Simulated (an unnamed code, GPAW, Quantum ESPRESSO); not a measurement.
# Monolayer SrHI: surface electronic structure, part 6 of 7

Aim: the bands that angle-resolved photoemission would see on monolayer SrHI, and the vacuum level. Spin–orbit coupling is left out of the bands unless a step names it.

unnamed code, Quantum ESPRESSO 7.5 and GPAW 26.7.0; DFT, LDA, plane-wave PAW, default files, scalar-relativistic (the session's first sound run).

So far. Step 3 (Relaxing the atoms): Moves this large partly reflect the lattice, which isn't this functional's own: the parent crystal stands at -1.9 GPa. Step 4 (Layer-resolved bands, DOS and potential): The largest force component on a free atom is 0.092 eV/Å. The relaxation held a dispersion term that this run leaves out, so the two needn't agree; the term doesn't enter the levels.

## Step 9: GPAW, plane waves

This step: DFT, LDA, PAW datasets of GPAW, plane waves, scalar-relativistic (GPAW 26.7.0).

GPAW, with its own PAW datasets and plane waves, is a further check on the main run's cell.

run.py reads:

```python
import json
import numpy as np
from ase import Atoms
from ase.parallel import paropen
from gpaw import GPAW, PW, FermiDirac, Mixer, MixerDif, setup_paths

atoms = Atoms(['I', 'Sr', 'H', 'H', 'Sr', 'I'],
              cell=[[4.371, 0.0, 0.0], [0.0, 4.371, 0.0], [0.0, 0.0, 20.07]],
              scaled_positions=[[0.5, -0.0, 0.624472], [-0.0, 0.5, 0.556245], [0.5, 0.5, 0.5], [0.0, 0.0, 0.5], [0.5, 0.0, 0.443755], [0.0, 0.5, 0.375528]],
              pbc=(True, True, True))
params = dict(mode=PW(500),
              xc='LDA',
              kpts={'size': (6, 6, 1), 'gamma': True},
              occupations=FermiDirac(0.02),
              nbands=-10,
              maxiter=200,
              txt='gs.txt',
              mixer=Mixer(0.05, 8, 80))
atoms.calc = calc = GPAW(**params)
atoms.get_potential_energy()
ef = calc.get_fermi_level()
nk, ns = len(calc.get_ibz_k_points()), calc.get_number_of_spins()
out = dict(free=atoms.get_potential_energy(force_consistent=True), ef=ef, nel=calc.get_number_of_electrons(), cell=atoms.cell[:], frac=atoms.get_scaled_positions(wrap=False),
           eig=[[calc.get_eigenvalues(k, s) for k in range(nk)] for s in range(ns)], forces=atoms.get_forces(apply_constraint=False))
out['v'] = calc.get_electrostatic_potential().mean(axis=(0, 1))
out['site_potential'] = calc.get_atomic_electrostatic_potentials()
dos = calc.dos(shift_fermi_level=False)
e = ef + np.arange(-30, 12, 0.05)
out['e'], out['dos'] = e - ef, dos.raw_dos(e, width=0.12)
kpts = [[0.5, 0.5, 0.0], [0.475, 0.475, 0.0], [0.45, 0.45, 0.0], [0.425, 0.425, 0.0], ..., [0.5, 0.464286, 0.0]]  # list cut here
bands = calc.fixed_density(kpts=kpts, symmetry='off', txt='bands.txt', convergence={'bands': -2})
out['band_e'] = [[bands.get_eigenvalues(k, s) for k in range(len(kpts))] for s in range(ns)]
bands.write('bands.gpw', mode='all')
with paropen('out.json', 'w') as f:
    json.dump(out, f, default=lambda a: a.tolist())
```

The run is started by

```bash
> OMP_NUM_THREADS=1 mpirun -n 4 gpaw python run.py > run.log
```

Numbers of over 12 decimals in the logs are rounded to 6 here.

What it wrote:

```text
__  _  _
 | _ |_)|_||  |
 |__||  | ||/\| - 26.7.0

units:  Angstrom and eV
cores:  4
OpenMP: True

Versions:

Paths:

Git-hashes:

OMP_NUM_THREADS: 1

Environment variables:
  GPAW_CPUPY:          False
  GPAW_DEBUG:          False
  GPAW_MPI_BACKEND:    cgpaw
  GPAW_MPI_OPTIONS:    None
  GPAW_NO_C_EXTENSION: False
  GPAW_NO_GPU_MPI:     False
  GPAW_TRACE:          False
  GPAW_USE_GPUS:       False

Input parameters:
  mode=PW(ecut=500.0),
  kpts=MonkhorstPack(size=(6, 6, 1), gamma=True),
  maxiter=200,
  mixer=Pulay(name='pulay', nmaxold=8, beta=0.05, weight=80, sigma=0.015, g_ss=None),
  nbands=-10,
  occupations=Occupations(name='fermi-dirac', width=0.02, fixmagmom=False),
  xc=XC(name='LDA')

Diagonalizing LCAO Hamiltonian
Converting LCAO to pw mode
    .----------.
   /|          |
  / |          |
 *  |          |
 |  |          |
 |  |          |
 |  |          |
 |  |          |
 |  |          |
 |  |          |
 |  |          |
 |  |          |
 |  |  I       |
 | Sr          |
 |  |   H      |
 H  |          |
 |  |          |
 | I|  Sr      |
 |  |          |
 |  |          |
 |  |          |
 |  |          |
 |  |          |
 |  |          |
 |  |          |
 |  .----------.
 | /          /
 |/          /
 *----------*

Atoms  # Å, Bohr magnetons
|   | symbol |        x |        y |         z |    initial magnetic moments |
|---|--------|----------|----------|-----------|-----------------------------|
| 0 |      I | 2.185500 | 0.000000 | 12.533153 | ( 0.0000,  0.0000,  0.0000) |
| 1 |     Sr | 0.000000 | 2.185500 | 11.163837 | ( 0.0000,  0.0000,  0.0000) |
| 2 |      H | 2.185500 | 2.185500 | 10.035000 | ( 0.0000,  0.0000,  0.0000) |
| 3 |      H | 0.000000 | 0.000000 | 10.035000 | ( 0.0000,  0.0000,  0.0000) |
| 4 |     Sr | 2.185500 | 0.000000 |  8.906163 | ( 0.0000,  0.0000,  0.0000) |
| 5 |      I | 0.000000 | 2.185500 |  7.536847 | ( 0.0000,  0.0000,  0.0000) |

Unit cell  # Å
| periodic |        x |        y |         z |   lengths |    angles |
|----------|----------|----------|-----------|-----------|-----------|
|      yes | 4.371000 | 0.000000 |  0.000000 |  4.371000 | 90.000000 |
|      yes | 0.000000 | 4.371000 |  0.000000 |  4.371000 | 90.000000 |
|      yes | 0.000000 | 0.000000 | 20.070000 | 20.070000 | 90.000000 |

Number of symmetries: 8
Symmetry operations  # r_c * U_cc + t_c -> r_c
|   | kind |            matrix            |
|---|------|------------------------------|
| 0 |  E   |  1, 0, 0,  0, 1, 0,  0, 0, 1 |
| 1 |  σ   |  1, 0, 0,  0,-1, 0,  0, 0, 1 |
| 2 |  C2  |  0, 1, 0,  1, 0, 0,  0, 0,-1 |
| 3 |  S4  |  0, 1, 0, -1, 0, 0,  0, 0,-1 |
| 4 |  S4  |  0,-1, 0,  1, 0, 0,  0, 0,-1 |
| 5 |  C2  |  0,-1, 0, -1, 0, 0,  0, 0,-1 |
| 6 |  σ   | -1, 0, 0,  0, 1, 0,  0, 0, 1 |
| 7 |  C2  | -1, 0, 0,  0,-1, 0,  0, 0, 1 |

BZ-sampling:
  Number of BZ points: 36
  Number of IBZ points: 10

  Monkhorst-Pack size: [6, 6, 1]
  Monkhorst-Pack shift: [0.083333, 0.083333, 0.0]

K-points  # in reciprocal-cell coordinates
|   |                                coordinates |     weight |
|---|--------------------------------------------|------------|
| 0 | (  0.00000000,   0.00000000,   0.00000000) | 0.02777778 |
| 1 | (  0.16666667,   0.00000000,   0.00000000) | 0.11111111 |
| 2 | (  0.16666667,   0.16666667,   0.00000000) | 0.11111111 |
| 3 | (  0.33333333,   0.00000000,   0.00000000) | 0.11111111 |
| 4 | (  0.33333333,   0.16666667,   0.00000000) | 0.22222222 |
| 5 | (  0.33333333,   0.33333333,   0.00000000) | 0.11111111 |
| 6 | (  0.50000000,   0.00000000,   0.00000000) | 0.05555556 |
| 7 | (  0.50000000,   0.16666667,   0.00000000) | 0.11111111 |
| 8 | (  0.50000000,   0.33333333,   0.00000000) | 0.11111111 |
| 9 | (  0.50000000,   0.50000000,   0.00000000) | 0.02777778 |

Plane wave coefficients: 9808
Cutoff: 500.0 eV

Spin-components: 1 (collinear spins)
Bands:           28
Projectors:      26
Spin-degeneracy: 2
Datatype:        complex128

  Storage: CPU
  Wave functions: 43_227_520 bytes (10_806_880 per core)
  Projectors: 43_227_520 bytes (10_806_880 per core)

Parallelization:
  kpt:    2
  domain: 2
  band:   1

Density:
  Valence electrons: 36.0
  Components: 1
  Grid points: [ 24  24 105]
  Charge: 0.0  # |e|

Potential:
  Grid points: [ 24  24 105]

species:
  I:
    name:    Iodine
    Z:       53.0
    valence: 7
    core:    46
    charge:  0.0  # [|e|]
    file:    I.LDA.gz
    compensation charges:
      type: gauss
      rc: 0.37  # [Å]
      lmax: 2
    cutoffs:
      filter: 2.06  # [Å]
      core: 2.90  # [Å]
    projectors
    | kind |    occ | energy [eV] | rcut [Å] |
    |------|--------|-------------|----------|
    |   5s |  2.000 |     -17.626 |    1.164 |
    |   5p |  5.000 |      -7.241 |    1.164 |
    |    s |        |       9.585 |    1.164 |
    |    p |        |      19.970 |    1.164 |
    |    d |        |       0.000 |    1.164 |

    Using partial waves for I as LCAO basis

  Sr:
    name:    Strontium
    Z:       38.0
    valence: 10
    core:    28
    charge:  0.0  # [|e|]
    file:    Sr.LDA.gz
    compensation charges:
      type: gauss
      rc: 0.40  # [Å]
      lmax: 2
    cutoffs:
      filter: 2.39  # [Å]
      core: 1.85  # [Å]
    projectors
    | kind |    occ | energy [eV] | rcut [Å] |
    |------|--------|-------------|----------|
    |   4s |  2.000 |     -40.901 |    1.291 |
    |   5s |  2.000 |      -3.641 |    1.291 |
    |   4p |  6.000 |     -22.864 |    1.291 |
    |    p |        |       4.348 |    1.291 |
    |    d |        |       0.000 |    1.254 |

    Using partial waves for Sr as LCAO basis

  H:
    name:    Hydrogen
    Z:       1.0
    valence: 1
    core:    0
    charge:  0.0  # [|e|]
    file:    H.LDA.gz
    compensation charges:
      type: gauss
      rc: 0.15  # [Å]
      lmax: 2
    cutoffs:
      filter: 0.85  # [Å]
      core: 0.53  # [Å]
    projectors
    | kind |    occ | energy [eV] | rcut [Å] |
    |------|--------|-------------|----------|
    |   1s |  1.000 |      -6.353 |    0.476 |
    |    s |        |      20.858 |    0.476 |
    |    p |        |       0.000 |    0.476 |

    Using partial waves for H as LCAO basis

Reference energy: -559584.698501  # eV

eigensolver:
  PPCG
  Converge bands: occupied
  niter=2

density mixing:
  Pulay-Mixer
  Linear mixing parameters: 0.05
  Old densities: 8
  Fourier metric: weight=80, sigma=0.015

occupation numbers:
  Fermi-Dirac:
    width: 0.0200  # eV

poisson solver:
  ecut: 4000.0  # eV

xc functional:
  name: None

convergence criteria:
- Maximum [total energy] change in last 3 cyles: 0.0005 eV / valence electron
- Maximum integral of absolute [dens]ity change: 0.0001 electrons / valence electron
- Maximum integral of absolute [eigenst]ate change: 4e-08 eV^2 / valence electron
maximum number of iterations: 200

SCF iterations
|iter     |      energy | eigst |  dens |
|---------|-------------|-------|-------|
|iter:   1|  -23.480346 | -0.07 |       |
|iter:   2|  -23.206012 | -1.67 | -1.15 |
|iter:   3|  -22.178890 | -1.60 | -1.21 |
|iter:   4|  -22.083308 | -2.68 | -1.37 |
|iter:   5|  -21.970382 | -2.26 | -1.45 |
|iter:   6|  -21.974239 | -3.55 | -1.91 |
|iter:   7|  -21.973925c| -3.62 | -2.04 |
|iter:   8|  -21.973786c| -5.02 | -2.62 |
|iter:   9|  -21.973855c| -4.98 | -2.70 |
|iter:  10|  -21.973855c| -6.35 | -3.63 |
|iter:  11|  -21.973850c| -6.34 | -3.71 |
|iter:  12|  -21.973850c| -7.45c| -4.22c|

Converged in 12 steps
Energy contributions relative to reference atoms: (reference = -559584.698501)

Energy contributions:
  Kinetic:          21.916831
  Coulomb:         -18.878805
  Zero:             -0.527455
  External:          0.000000
  Xc:              -24.484421
  Entropy:          -0.000000
  Spinorbit:         0.000000
  ----------------------------
  Free energy:     -21.973850
  Extrapolated:    -21.973850

dipole moment: (-40.765062, -40.765062, 0.000182)  # |e|*Ang

Fermi level: -0.711
Eigenvalues  # (at kpt = [0.000, 0.000, 0.000])
| band index |      eig [eV] | occ [0-2] |
|------------|---------------|-----------|
|          0 |       -35.980 |     2.000 |
|        ... |               |           |
|         10 |        -5.750 |     2.000 |
|         11 |        -4.215 |     2.000 |
|         12 |        -3.727 |     2.000 |
|         13 |        -3.362 |     2.000 |
|         14 |        -3.362 |     2.000 |
|         15 |        -3.291 |     2.000 |
|         16 |        -3.291 |     2.000 |
|         17 |        -2.417 |     2.000 |
|         18 |         1.242 |     0.000 |
|         19 |         1.646 |     0.000 |
|         20 |         2.144 |     0.000 |
|         21 |         2.213 |     0.000 |
|         22 |         2.213 |     0.000 |
|         23 |         2.544 |     0.000 |
|         24 |         2.884 |     0.000 |
|         25 |         3.450 |     0.000 |
|        ... |               |           |
|         27 |         3.786 |     0.000 |

Gap: 3.501 eV
Transition (v -> c):
  (s=0, k=2, n=17, [0.17, 0.17, 0.00]) -> (s=0, k=0, n=18, [0.00, 0.00, 0.00])
Direct/indirect transitions are different
Direct gap: 3.658 eV
Transition at: (s=0, k=0, n=17, [0.00, 0.00, 0.00])

Forces  # eV/Ang
|       x |       y |        z |
|---------|---------|----------|
| 0.00000 | 0.00000 |  0.11301 |  # I    0
| 0.00000 | 0.00000 |  0.05491 |  # Sr   1
| 0.00000 | 0.00000 |  0.00000 |  # H    2
| 0.00000 | 0.00000 |  0.00000 |  # H    3
| 0.00000 | 0.00000 | -0.05491 |  # Sr   4
| 0.00000 | 0.00000 | -0.11301 |  # I    5

```

Numbers from this step:

* free energy: -21.97 eV
* Fermi energy: -0.7106 eV
* gap on the k-mesh: 3.501 eV
* ionisation potential, upper face: 6.007 eV
* upper vacuum level less the lowest empty level (Kohn–Sham affinity): 2.506 eV
* ionisation potential, lower face: 6.007 eV

A(k,E), total over k along the path and E. Zero: valence-band maximum.

Ten even steps from '_' (0.04 eV⁻¹) to '@' (5.14 eV⁻¹), each cell a mean:
```
====----++##**++----------------++##++::....::====....--====
....::::::==**##++++++++++++**####++++########++======--....
....::========++%%%%%%########++====++##@@@@%%####**==::....
====--::::::------==++======++++++++==::............::--====
..__________________....::::........______________________..
____________________________________________________________
____________________________________________________________
____________________________________________________________
____________________________________________________________
____________________________________________________________
__________..::::::::::::::::::::::::::......________________
......::::::::......::::::::::::::::::============--::......
++++++==--------==++%%@@@@@@%%####******++++++------==++++++
****++++++**##@@@@%%**++==++****++++++++++++**##%%##**++****
%%%%%%%%%%##**++--::::::::::::--==--::::::::::::--==**##%%%%
==========--::....______________..::::::......::--==++======
__________..::::::::..........::::::::--======--::..________
____________________............____________________________
____________________________________________________________
____________________________________________________________
____________________________________________________________
____________________________________________________________
```
Columns: k along the path (Å⁻¹) from 0 to 2.45; rows upwards: E (eV) from -6.15 to 5.65.

(Part 6 of 7 ends here.)

[Logs are printed without paths, hosts, clocks, repeated set-up lines and the standing remarks that a program may print on its own settings, such as how far it seeks lower states.]

[Hosts, paths, dates, database ids (printed as entryN), source tags and the programs' standing remarks are cut or masked in the printed files.]

[Maps of the electrostatic potential energy from the unnamed code leave out the sawtooth potential of an applied field or a dipole correction, so their vacuum need not be flat; work functions include it.]
